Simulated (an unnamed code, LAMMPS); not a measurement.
# Site preference of B in place of Si in amorphous 64HfO2-36SiO2 (mol %) (84 atoms)

Aim: make B in place of Si at several sites of amorphous 64HfO2-36SiO2 (mol %) (84 atoms), relax each, and compare their energies.

Method: Kohn-Sham DFT, PBE, PAW (set soft_2), plane waves, in the unnamed code.

**1. The starting structure**

The cell holds 84 atoms: 18 Hf, 10 Si and 56 O. Its edges and angles: a = 10.608 Å, b = 10.608 Å, c = 10.608 Å, α = 90.0°, β = 90.0°, γ = 90.0°. 84 atoms (18 Zr, 10 Si, 56 O) placed at random at 3.92 g/cm³, melted at 5000 K for 10 ps at fixed volume with the Morse and Coulomb pair potential with partial charges (Pedone, Malavasi, Menziani, Cormack and Segre, J. Phys. Chem. B 110, 11780 (2006)). Quenched from 5000 K to 300 K at 50 K/ps and fixed volume, held 5 ps, then minimised at fixed cell. Then Zr was replaced by Hf (the potential has no terms for the new elements, so the cell is a start for a DFT relaxation).

What the set-up can't give: The quench rate of 50 K/ps far exceeds what a furnace or splat quench reaches, so expect more defects and frozen-in strain than in a real sample. The network of bonds at the start is that of the classical potential that made the cell, and needn't be the one that DFT or experiment would give. Only the Γ point is sampled, in a cell whose shortest periodic width is 11 Å. No spin–orbit coupling is included, so levels derived from the heavy atoms are approximate.

**2. Single point at the start**

The forces at the start show how far the geometry lies from a minimum of this functional.

Contents of input.yaml:

```yaml
crystal:
  lattice:
    - [10.6079, 0.0, 0.0]
    - [0.0, 10.6079, 0.0]
    - [0.0, 0.0, 10.6079]
  atoms:
    - { symbol: Hf, position: [0.13508, 0.34558, 0.09308] }
    - { symbol: Hf, position: [0.88376, 0.19179, 0.62562] }
    - { symbol: Hf, position: [0.37546, 0.15354, 0.58834] }
    - { symbol: Hf, position: [0.05876, 0.63622, 0.27765] }
    - { symbol: Hf, position: [0.24356, 0.03539, 0.12752] }
    - { symbol: Hf, position: [0.63639, 0.1486, 0.85931] }
    - { symbol: Hf, position: [0.81117, 0.86031, 0.26496] }
    - { symbol: Hf, position: [0.10593, 0.64248, 0.78039] }
    - { symbol: Hf, position: [0.81734, 0.67646, 0.02934] }
    - { symbol: Hf, position: [0.38931, 0.32772, 0.30547] }
    - { symbol: Hf, position: [0.55144, 0.63503, 0.77915] }
    - { symbol: Hf, position: [0.8303, 0.47075, 0.27462] }
    - { symbol: Hf, position: [0.68325, 0.15491, 0.15174] }
    - { symbol: Hf, position: [0.31921, 0.62022, 0.50534] }
    - { symbol: Hf, position: [0.50344, 0.86314, 0.05033] }
    - { symbol: Hf, position: [0.78589, 0.83916, 0.71803] }
    - { symbol: Hf, position: [0.12566, 0.37402, 0.50387] }
    - { symbol: Hf, position: [0.05079, 0.93504, 0.70203] }
    - { symbol: Si, position: [0.93927, 0.18101, 0.30785] }
    - { symbol: Si, position: [0.5933, 0.43882, 0.05407] }
    - { symbol: Si, position: [0.50729, 0.0262, 0.31726] }
    - { symbol: Si, position: [0.93548, 0.98446, 0.99993] }
    - { symbol: Si, position: [0.11989, 0.26421, 0.76593] }
    - { symbol: Si, position: [0.64532, 0.66465, 0.47166] }
    - { symbol: Si, position: [0.27311, 0.62708, 0.06347] }
    - { symbol: Si, position: [0.33752, 0.89352, 0.82194] }
    - { symbol: Si, position: [0.12704, 0.87578, 0.39554] }
    - { symbol: Si, position: [0.59211, 0.33595, 0.6011] }
    - { symbol: O, position: [0.32765, 0.9527, 0.96952] }
    - { symbol: O, position: [0.1394, 0.93025, 0.53117] }
    - { symbol: O, position: [0.90077, 0.86052, 0.08315] }
    - { symbol: O, position: [0.17113, 0.96588, 0.2902] }
    - { symbol: O, position: [0.58408, 0.46518, 0.67127] }
    - { symbol: O, position: [0.23608, 0.60104, 0.91957] }
    - { symbol: O, position: [0.27117, 0.46491, 0.39695] }
    - { symbol: O, position: [0.86845, 0.66049, 0.224] }
    - { symbol: O, position: [0.34677, 0.009, 0.72457] }
    - { symbol: O, position: [0.53086, 0.22182, 0.70511] }
    - { symbol: O, position: [0.66441, 0.70818, 0.62407] }
    - { symbol: O, position: [0.07615, 0.03005, 0.0251] }
    - { symbol: O, position: [0.04256, 0.22498, 0.2144] }
    - { symbol: O, position: [0.57788, 0.04463, 0.01716] }
    - { symbol: O, position: [0.51923, 0.17735, 0.26853] }
    - { symbol: O, position: [0.46313, 0.80979, 0.85738] }
    - { symbol: O, position: [0.16534, 0.54761, 0.61412] }
    - { symbol: O, position: [0.72122, 0.27643, 0.55712] }
    - { symbol: O, position: [0.80217, 0.21842, 0.79617] }
    - { symbol: O, position: [0.00217, 0.47196, 0.16172] }
    - { symbol: O, position: [0.82842, 0.08593, 0.03794] }
    - { symbol: O, position: [0.01945, 0.33716, 0.66976] }
    - { symbol: O, position: [0.19908, 0.72966, 0.3972] }
    - { symbol: O, position: [0.67167, 0.78776, 0.11517] }
    - { symbol: O, position: [0.54463, 0.51722, 0.93897] }
    - { symbol: O, position: [0.88006, 0.99371, 0.61518] }
    - { symbol: O, position: [0.80773, 0.27251, 0.25908] }
    - { symbol: O, position: [0.99898, 0.4887, 0.39679] }
    - { symbol: O, position: [0.49808, 0.6508, 0.44236] }
    - { symbol: O, position: [0.39682, 0.70492, 0.08678] }
    - { symbol: O, position: [0.70952, 0.78249, 0.40774] }
    - { symbol: O, position: [0.38667, 0.6618, 0.67766] }
    - { symbol: O, position: [0.6495, 0.99382, 0.26939] }
    - { symbol: O, position: [0.24382, 0.27577, 0.67747] }
    - { symbol: O, position: [0.96585, 0.62333, 0.91491] }
    - { symbol: O, position: [0.9698, 0.75601, 0.68424] }
    - { symbol: O, position: [0.25835, 0.22872, 0.43669] }
    - { symbol: O, position: [0.12975, 0.30452, 0.90526] }
    - { symbol: O, position: [0.66417, 0.9804, 0.76932] }
    - { symbol: O, position: [0.19589, 0.8307, 0.78978] }
    - { symbol: O, position: [0.73027, 0.50086, 0.09819] }
    - { symbol: O, position: [0.92249, 0.93011, 0.85596] }
    - { symbol: O, position: [0.16046, 0.70769, 0.13122] }
    - { symbol: O, position: [0.99262, 0.81477, 0.35554] }
    - { symbol: O, position: [0.25774, 0.4906, 0.13322] }
    - { symbol: O, position: [0.45788, 0.03424, 0.45412] }
    - { symbol: O, position: [0.06515, 0.12514, 0.73411] }
    - { symbol: O, position: [0.2855, 0.22712, 0.15328] }
    - { symbol: O, position: [0.62773, 0.28784, 0.01096] }
    - { symbol: O, position: [0.71869, 0.71661, 0.8634] }
    - { symbol: O, position: [0.41845, 0.96259, 0.20929] }
    - { symbol: O, position: [0.7152, 0.53882, 0.41693] }
    - { symbol: O, position: [0.51595, 0.41855, 0.18163] }
    - { symbol: O, position: [0.88795, 0.04515, 0.2943] }
    - { symbol: O, position: [0.97736, 0.22456, 0.4503] }
    - { symbol: O, position: [0.48222, 0.31724, 0.49389] }
kpoints:
  mp_grid: { grid: [1, 1, 1] }
hamiltonian:
  xc: pbe
scf:
  occupations: { method: fermi_dirac, width: 0.025 }
output:
  forces: true
```

Run with:

```console
dft run input.yaml --threads 4 --pin off --max-ram 8192MiB --backend cpu --events-out ev --progress --plain --runs-dir out
```

Numbers of over 12 decimals in the logs are rounded to 6 here.

The log of the run:

```text
[...]
Pseudopotentials: kind: paw
Pseudopotential: Hf, paw, valence charge 26, recommended cutoff 420 eV (normal), Hf.paw
Pseudopotential: Si, paw, valence charge 4, recommended cutoff 420 eV (normal), Si.paw
Pseudopotential: O, paw, valence charge 6, recommended cutoff 420 eV (normal), O.paw
[... 5 lines on functional and potentials left out ...]
Crystal: 84 atoms, lattice volume = 1193.681 Å³
Basis set: ecut = 420 eV, 23439 PW (Γ), exchange–correlation on 144×144×144 points (8 copies of the dense FFT grid, shifted against one another)
Bands: 506, of which v1, the nominal top of the filled ones, is band 422 counted from 1 (421 counted from 0)
Symmetry: 1 space group operations
Space group: P1 (ITA 1), of the structure as read, at distance tolerance 1.1e-4 Å
k-points: 1
[... 7 lines on functional and potentials left out ...]
Initial density: superposition of atomic densities (neutral atoms: chi_scale 0, normalization atom), corrected by the library's trained network
Initial wavefunctions: pseudopotential atomic-orbital guess
[...]
SCF iter   1: F=—  HF=-321234.344950 eV  |F-HF|=—  |Δ(HF+E_count)|=         —  Δρ=4.00e-3  dr2=1.87e-1  ethr=1.77e-3  ⟨swp⟩=6.0  Hψ=1844  notcnv=0  defer=58
preconditioner: auto → Resta (q_TF=auto, 2.575 Å⁻¹)  ε∞=4.3  [insulator: Δε(μ)=3.416 eV  Ē_g=16.794 eV  σ=0.025 eV  W_gap=1.00  n_scr=340 (ndim 8)  ℏωp=30.6 eV  f_vac=0.189  D(μ)=0.00/eV (n_scr^D=0)  ε∞_Penn≈4.3]
SCF iter   2: F=—  HF=-321234.328551 eV  |F-HF|=—  |Δ(HF+E_count)|=   1.64e-2  Δρ=1.95e-3  dr2=3.18e-2  ethr=2.22e-5  ⟨swp⟩=2.0  Hψ=894  notcnv=0  defer=78
SCF iter   3: F=—  HF=-321234.330206 eV  |F-HF|=—  |Δ(HF+E_count)|=   1.66e-3  Δρ=8.73e-4  dr2=1.00e-2  ethr=3.76e-6  ⟨swp⟩=2.0  Hψ=740  notcnv=0  defer=61
automatic band count: iteration 3 solves 489 bands in place of 506: the levels show a gap, and the empty bands left out lie too high to hold charge; the band table lists the bands solved (type scf.n_extra_bands for more)
SCF iter   4: F=—  HF=-321234.331738 eV  |F-HF|=—  |Δ(HF+E_count)|=   1.53e-3  Δρ=2.60e-4  dr2=1.05e-3  ethr=1.19e-6  ⟨swp⟩=2.0  Hψ=847  notcnv=0  defer=61
SCF iter   5: F=—  HF=-321234.331891 eV  |F-HF|=—  |Δ(HF+E_count)|=   1.53e-4  Δρ=1.64e-4  dr2=3.48e-4  ethr=1.24e-7  ⟨swp⟩=2.0  Hψ=848  notcnv=0  defer=61
[...]
SCF iter  10: F=—  HF=-321234.334576 eV  |F-HF|=—  |Δ(HF+E_count)|=   1.07e-7  Δρ=3.02e-6  dr2=1.27e-7  ethr=1.18e-11  ⟨swp⟩=4.0  Hψ=1681  notcnv=0
SCF iter  11: F=-321234.334576 eV  HF=-321234.334576 eV  |F-HF|=3.38e-9  |Δ(HF+E_count)|=   4.53e-8  Δρ=1.59e-6  dr2=3.61e-8  ethr=1.18e-11  ⟨swp⟩=4.0  Hψ=1633  notcnv=0
SCF 1 converged in 11 iterations: F = -321234.334576 eV  dr2 = 3.61e-8
[...]
SCF converged after 11 iterations
Free energy (F): -321234.334576 eV
Harris-Foulkes:  -321234.334576 eV  (|F-HF|=3.38e-9)
Internal energy: -321234.334576 eV  (E = F + TS)
E sigma→0 (E₀):  -321234.334576 eV
Fermi energy:    9.476942 eV
--- Per-component energies (eV) ---
[...]
Σ components = -321234.334576   (vs F -321234.334576, Δ=0.00e0)
--- Forces (eV/Å), atoms counted from 1 ---
  atom   1  Hf    -0.62238431     0.99482835     0.32322333
  atom   2  Hf    -2.14461355    -0.28341947     1.62108978
  atom   3  Hf     0.06726844     0.26781977    -0.14472970
  atom   4  Hf     1.26497158     0.66920176    -1.30146590
[...]
atom  84  O     -1.04471408    -0.44109530    -0.96575833
  max |Σ_I F_I| component: 1.33e-4 eV/Å
```

It took 20 s on 4 threads of Arm Neoverse V2, shared host; peak memory 1.8 GiB.

The r.m.s. force at the start is 0.99 eV/Å.

**3. Relaxation**

The atoms are relaxed in the fixed cell, aiming at the force tolerance of the input.

Contents of input.yaml:

```yaml
crystal:
  lattice:
    - [10.6079, 0.0, 0.0]
    - [0.0, 10.6079, 0.0]
    - [0.0, 0.0, 10.6079]
  atoms:
    [... the 84 atom lines of step 2 ...]
kpoints:
  mp_grid: { grid: [1, 1, 1] }
hamiltonian:
  xc: pbe
scf:
  occupations: { method: fermi_dirac, width: 0.025 }
output:
  forces: true
relax:
  f_tol: 0.05
  max_steps: 150
```

The log of the run:

```text
[...]
Crystal: 84 atoms, lattice volume = 1193.681 Å³
Basis set: ecut = 420 eV, 23439 PW (Γ), exchange–correlation on 144×144×144 points (8 copies of the dense FFT grid, shifted against one another)
Bands: 507, of which v1, the nominal top of the filled ones, is band 422 counted from 1 (421 counted from 0)
Symmetry: 1 space group operations
[...]
k-points: 1
[...]
SCF iter   1: F=—  HF=-321234.344584 eV  |F-HF|=—  |Δ(HF+E_count)|=         —  Δρ=4.00e-3  dr2=1.87e-1  ethr=1.77e-3  ⟨swp⟩=6.0  Hψ=1850  notcnv=0  defer=59
[...]
SCF iter   5: F=—  HF=-321234.334518 eV  |F-HF|=—  |Δ(HF+E_count)|=   1.58e-4  Δρ=1.64e-4  dr2=3.47e-4  ethr=1.23e-7  ⟨swp⟩=2.0  Hψ=927  notcnv=0  defer=79
SCF iter   6: F=-321234.334563 eV  HF=-321234.334547 eV  |F-HF|=1.61e-5  |Δ(HF+E_count)|=   2.94e-5  Δρ=5.05e-5  dr2=4.20e-5  ethr=7.41e-9  ⟨swp⟩=2.0  Hψ=1781  notcnv=0
SCF 1 converged in 6 iterations: F = -321234.334563 eV  dr2 = 4.20e-5
[...]
relax step   1: F+E_penalty+E_count = -321234.33456346 eV  Δ(F+E_penalty+E_count) = +0.000e0 eV  max|allowed force component| = 2.941e0 eV/Å  Δτ_max = 0.0000 Å  (6 SCF iters, dr2 threshold 6.25e-5 eV, accepted)
[...]
relax step   2: F+E_penalty+E_count = -321236.63377538 eV  Δ(F+E_penalty+E_count) = -2.299e0 eV  max|allowed force component| = 1.614e0 eV/Å  Δτ_max = 0.1654 Å  (8 SCF iters, dr2 threshold 1.00e-4 eV, accepted)
[...]
relax step   3: F+E_penalty+E_count = -321237.40791196 eV  Δ(F+E_penalty+E_count) = -7.741e-1 eV  max|allowed force component| = 8.818e-1 eV/Å  Δτ_max = 0.0661 Å  (6 SCF iters, dr2 threshold 1.00e-4 eV, accepted)
relax step   4: F+E_penalty+E_count = -321237.81559191 eV  Δ(F+E_penalty+E_count) = -4.077e-1 eV  max|allowed force component| = 4.694e-1 eV/Å  Δτ_max = 0.2000 Å  (8 SCF iters, dr2 threshold 1.00e-4 eV, accepted)
relax step   5: F+E_penalty+E_count = -321237.88067120 eV  Δ(F+E_penalty+E_count) = -6.508e-2 eV  max|allowed force component| = 2.880e-1 eV/Å  Δτ_max = 0.2000 Å  (7 SCF iters, dr2 threshold 6.24e-5 eV, accepted)
relax step   6: F+E_penalty+E_count = -321237.91296789 eV  Δ(F+E_penalty+E_count) = -3.230e-2 eV  max|allowed force component| = 1.441e-1 eV/Å  Δτ_max = 0.0568 Å  (7 SCF iters, dr2 threshold 2.35e-5 eV, accepted)
relax step   7: F+E_penalty+E_count = -321237.92297539 eV  Δ(F+E_penalty+E_count) = -1.001e-2 eV  max|allowed force component| = 3.486e-2 eV/Å  Δτ_max = 0.0345 Å  (7 SCF iters, dr2 threshold 5.19e-6 eV, accepted)
[...]
relax step   8: F+E_penalty+E_count = -321237.92297581 eV  Δ(F+E_penalty+E_count) = -4.184e-7 eV  max|allowed force component| = 3.460e-2 eV/Å  Δτ_max = 0.0000 Å  (4 SCF iters, accepted)
SCF converged after 4 iterations
Free energy (F): -321237.922976 eV
[...]
Internal energy: -321237.922976 eV  (E = F + TS)
E sigma→0 (E₀):  -321237.922976 eV
Fermi energy:    9.389723 eV
[...]
Σ components = -321237.922976   (vs F -321237.922976, Δ=0.00e0)
--- Forces (eV/Å), atoms counted from 1 ---
  atom   1  Hf     0.01107652     0.01126492     0.00061243
  atom   2  Hf     0.01402055    -0.00746985    -0.01836362
  atom   3  Hf    -0.00768026    -0.00734864    -0.00712243
  atom   4  Hf    -0.00459780    -0.00129413    -0.00332098
[...]
atom  84  O      0.00127887    -0.00250619     0.00036498
  max |Σ_I F_I| component: 1.23e-4 eV/Å
--- Relaxed structure (8 steps of the walk, 8 accepted, 0 SCFs on fresh bases) ---
  F+E_penalty+E_count = -321237.92297581 eV   max|allowed force component| = 3.460e-2 eV/Å
  atoms:
    - { symbol: Hf, position: [0.126256, 0.350599, 0.093726] }
    - { symbol: Hf, position: [0.872339, 0.187673, 0.628884] }
    - { symbol: Hf, position: [0.362607, 0.157009, 0.571813] }
    - { symbol: Hf, position: [0.060277, 0.641134, 0.290597] }
[...]
- { symbol: O, position: [0.474742, 0.315141, 0.485455] }
```

Elapsed: 1.8 min, on 4 threads; peak memory 1.8 GiB.

The relaxation converged after 8 steps, 3.59 eV below its start, with a largest force component of 0.035 eV/Å.

**4. Single point at the relaxed geometry**

The electronic structure is read at the final geometry, in a run of its own.

Contents of input.yaml:

```yaml
crystal:
  lattice:
    - [10.6079, 0.0, 0.0]
    - [0.0, 10.6079, 0.0]
    - [0.0, 0.0, 10.6079]
  atoms:
    - { symbol: Hf, position: [0.12626, 0.3506, 0.09373] }
    - { symbol: Hf, position: [0.87234, 0.18767, 0.62888] }
    - { symbol: Hf, position: [0.36261, 0.15701, 0.57181] }
    - { symbol: Hf, position: [0.06028, 0.64113, 0.2906] }
    - { symbol: Hf, position: [0.23456, 0.04357, 0.12986] }
    - { symbol: Hf, position: [0.62192, 0.11743, 0.82835] }
    [... 72 atom lines left out ...]
    - { symbol: O, position: [0.41681, 0.96112, 0.20123] }
    - { symbol: O, position: [0.71694, 0.53912, 0.41137] }
    - { symbol: O, position: [0.51968, 0.43105, 0.18787] }
    - { symbol: O, position: [0.88828, 0.03961, 0.30395] }
    - { symbol: O, position: [0.97792, 0.2308, 0.44966] }
    - { symbol: O, position: [0.47474, 0.31514, 0.48545] }
kpoints:
  mp_grid: { grid: [1, 1, 1] }
hamiltonian:
  xc: pbe
scf:
  occupations: { method: fermi_dirac, width: 0.025 }
output:
  forces: true
  stress: true
  populations: true
  dos:
    method: { smearing: { sigma: 0.08 } }
    de: 0.1
    projected: { site_lists: { Hf: [Hf], O: [O], Si: [Si] } }
  eigenvalues: true
  write_density: true
  write_potential: true
  volumetric_format: npy
```

The log of the run:

```text
[...]
Crystal: 84 atoms, lattice volume = 1193.681 Å³
Basis set: ecut = 420 eV, 23439 PW (Γ), exchange–correlation on 144×144×144 points (8 copies of the dense FFT grid, shifted against one another)
Bands: 507, of which v1, the nominal top of the filled ones, is band 422 counted from 1 (421 counted from 0)
Symmetry: 1 space group operations
[...]
k-points: 1
[...]
SCF iter   1: F=—  HF=-321237.925963 eV  |F-HF|=—  |Δ(HF+E_count)|=         —  Δρ=3.64e-3  dr2=1.71e-1  ethr=1.77e-3  ⟨swp⟩=6.0  Hψ=1853  notcnv=0  defer=58
[...]
SCF iter  11: F=-321237.922980 eV  HF=-321237.922980 eV  |F-HF|=1.86e-8  |Δ(HF+E_count)|=   8.96e-9  Δρ=1.70e-6  dr2=3.83e-8  ethr=1.18e-11  ⟨swp⟩=9.0  Hψ=3369  notcnv=0
SCF 1 converged in 11 iterations: F = -321237.922980 eV  dr2 = 3.83e-8
[...]
SCF converged after 11 iterations
Free energy (F): -321237.922980 eV
[...]
Internal energy: -321237.922980 eV  (E = F + TS)
E sigma→0 (E₀):  -321237.922980 eV
Fermi energy:    9.389497 eV
[...]
--- Forces (eV/Å), atoms counted from 1 ---
  atom   1  Hf     0.01107472     0.01071194    -0.00138078
  atom   2  Hf     0.01421047    -0.00698156    -0.01724111
  atom   3  Hf    -0.00808380    -0.00802136    -0.00665265
  atom   4  Hf    -0.00487068     0.00061695    -0.00395850
  atom   5  Hf    -0.00128881     0.01678326     0.00436789
  atom   6  Hf     0.00090027     0.00952070     0.01704843
  atom   7  Hf     0.01187309    -0.01143770    -0.00330971
  atom   8  Hf     0.00979854    -0.00906859     0.02393901
  atom   9  Hf     0.00909900    -0.01395207     0.03020240
  atom  10  Hf    -0.02091584     0.00214094    -0.00589530
  atom  11  Hf    -0.00194487     0.00422956     0.00357875
  atom  12  Hf     0.00501911     0.00472657    -0.00106189
  atom  13  Hf     0.01336500     0.02442965     0.02243636
  atom  14  Hf    -0.00503285    -0.00468755    -0.01230514
[...]
atom  83  O     -0.00879105    -0.00192745     0.01981038
  atom  84  O      0.00269991    -0.00219560     0.00201490
  max |Σ_I F_I| component: 1.03e-4 eV/Å
--- Stress (GPa, compression-positive) ---
       -3.527906       0.587807      -0.608194
        0.587807      -3.419634      -0.723587
       -0.608194      -0.723588      -4.693010
  P = ⅓ Tr σ = -3.8802 GPa (-38.802 kbar)
--- Band table (eV) ---
[...]
--- Löwdin populations: 84 sites ---
  site symbol       q [e]
     0     Hf     24.4754
     1     Hf     24.4779
     2     Hf     24.4290
[...]
83      O      6.7540
  spilling = 0.004865 (of n_electrons = 844.000000)
```

The job ended after 35 s (4 threads; peak memory 1.8 GiB; 2.2 min of CPU time).

Numbers from this run:

- free energy: -321237.9230 eV
- free energy per atom: -3824.2610 eV/atom
- SCF cycles: 11
- pressure: -3.88 GPa
- r.m.s. force component: 0.01023 eV/Å
- longest force: 0.03676 eV/Å
- Fermi energy: 9.389 eV
- gap (highest filled to lowest empty level): 4.026 eV
- spilling of the projection: 0.004865

[end of part 1 of 2]

[Logs are printed without paths, hosts, clocks, repeated set-up lines and the standing remarks that a program may print on its own settings, such as how far it seeks lower states.]

[Hosts, paths, dates, database ids (printed as entryN), source tags and the programs' standing remarks are cut or masked in the printed files.]
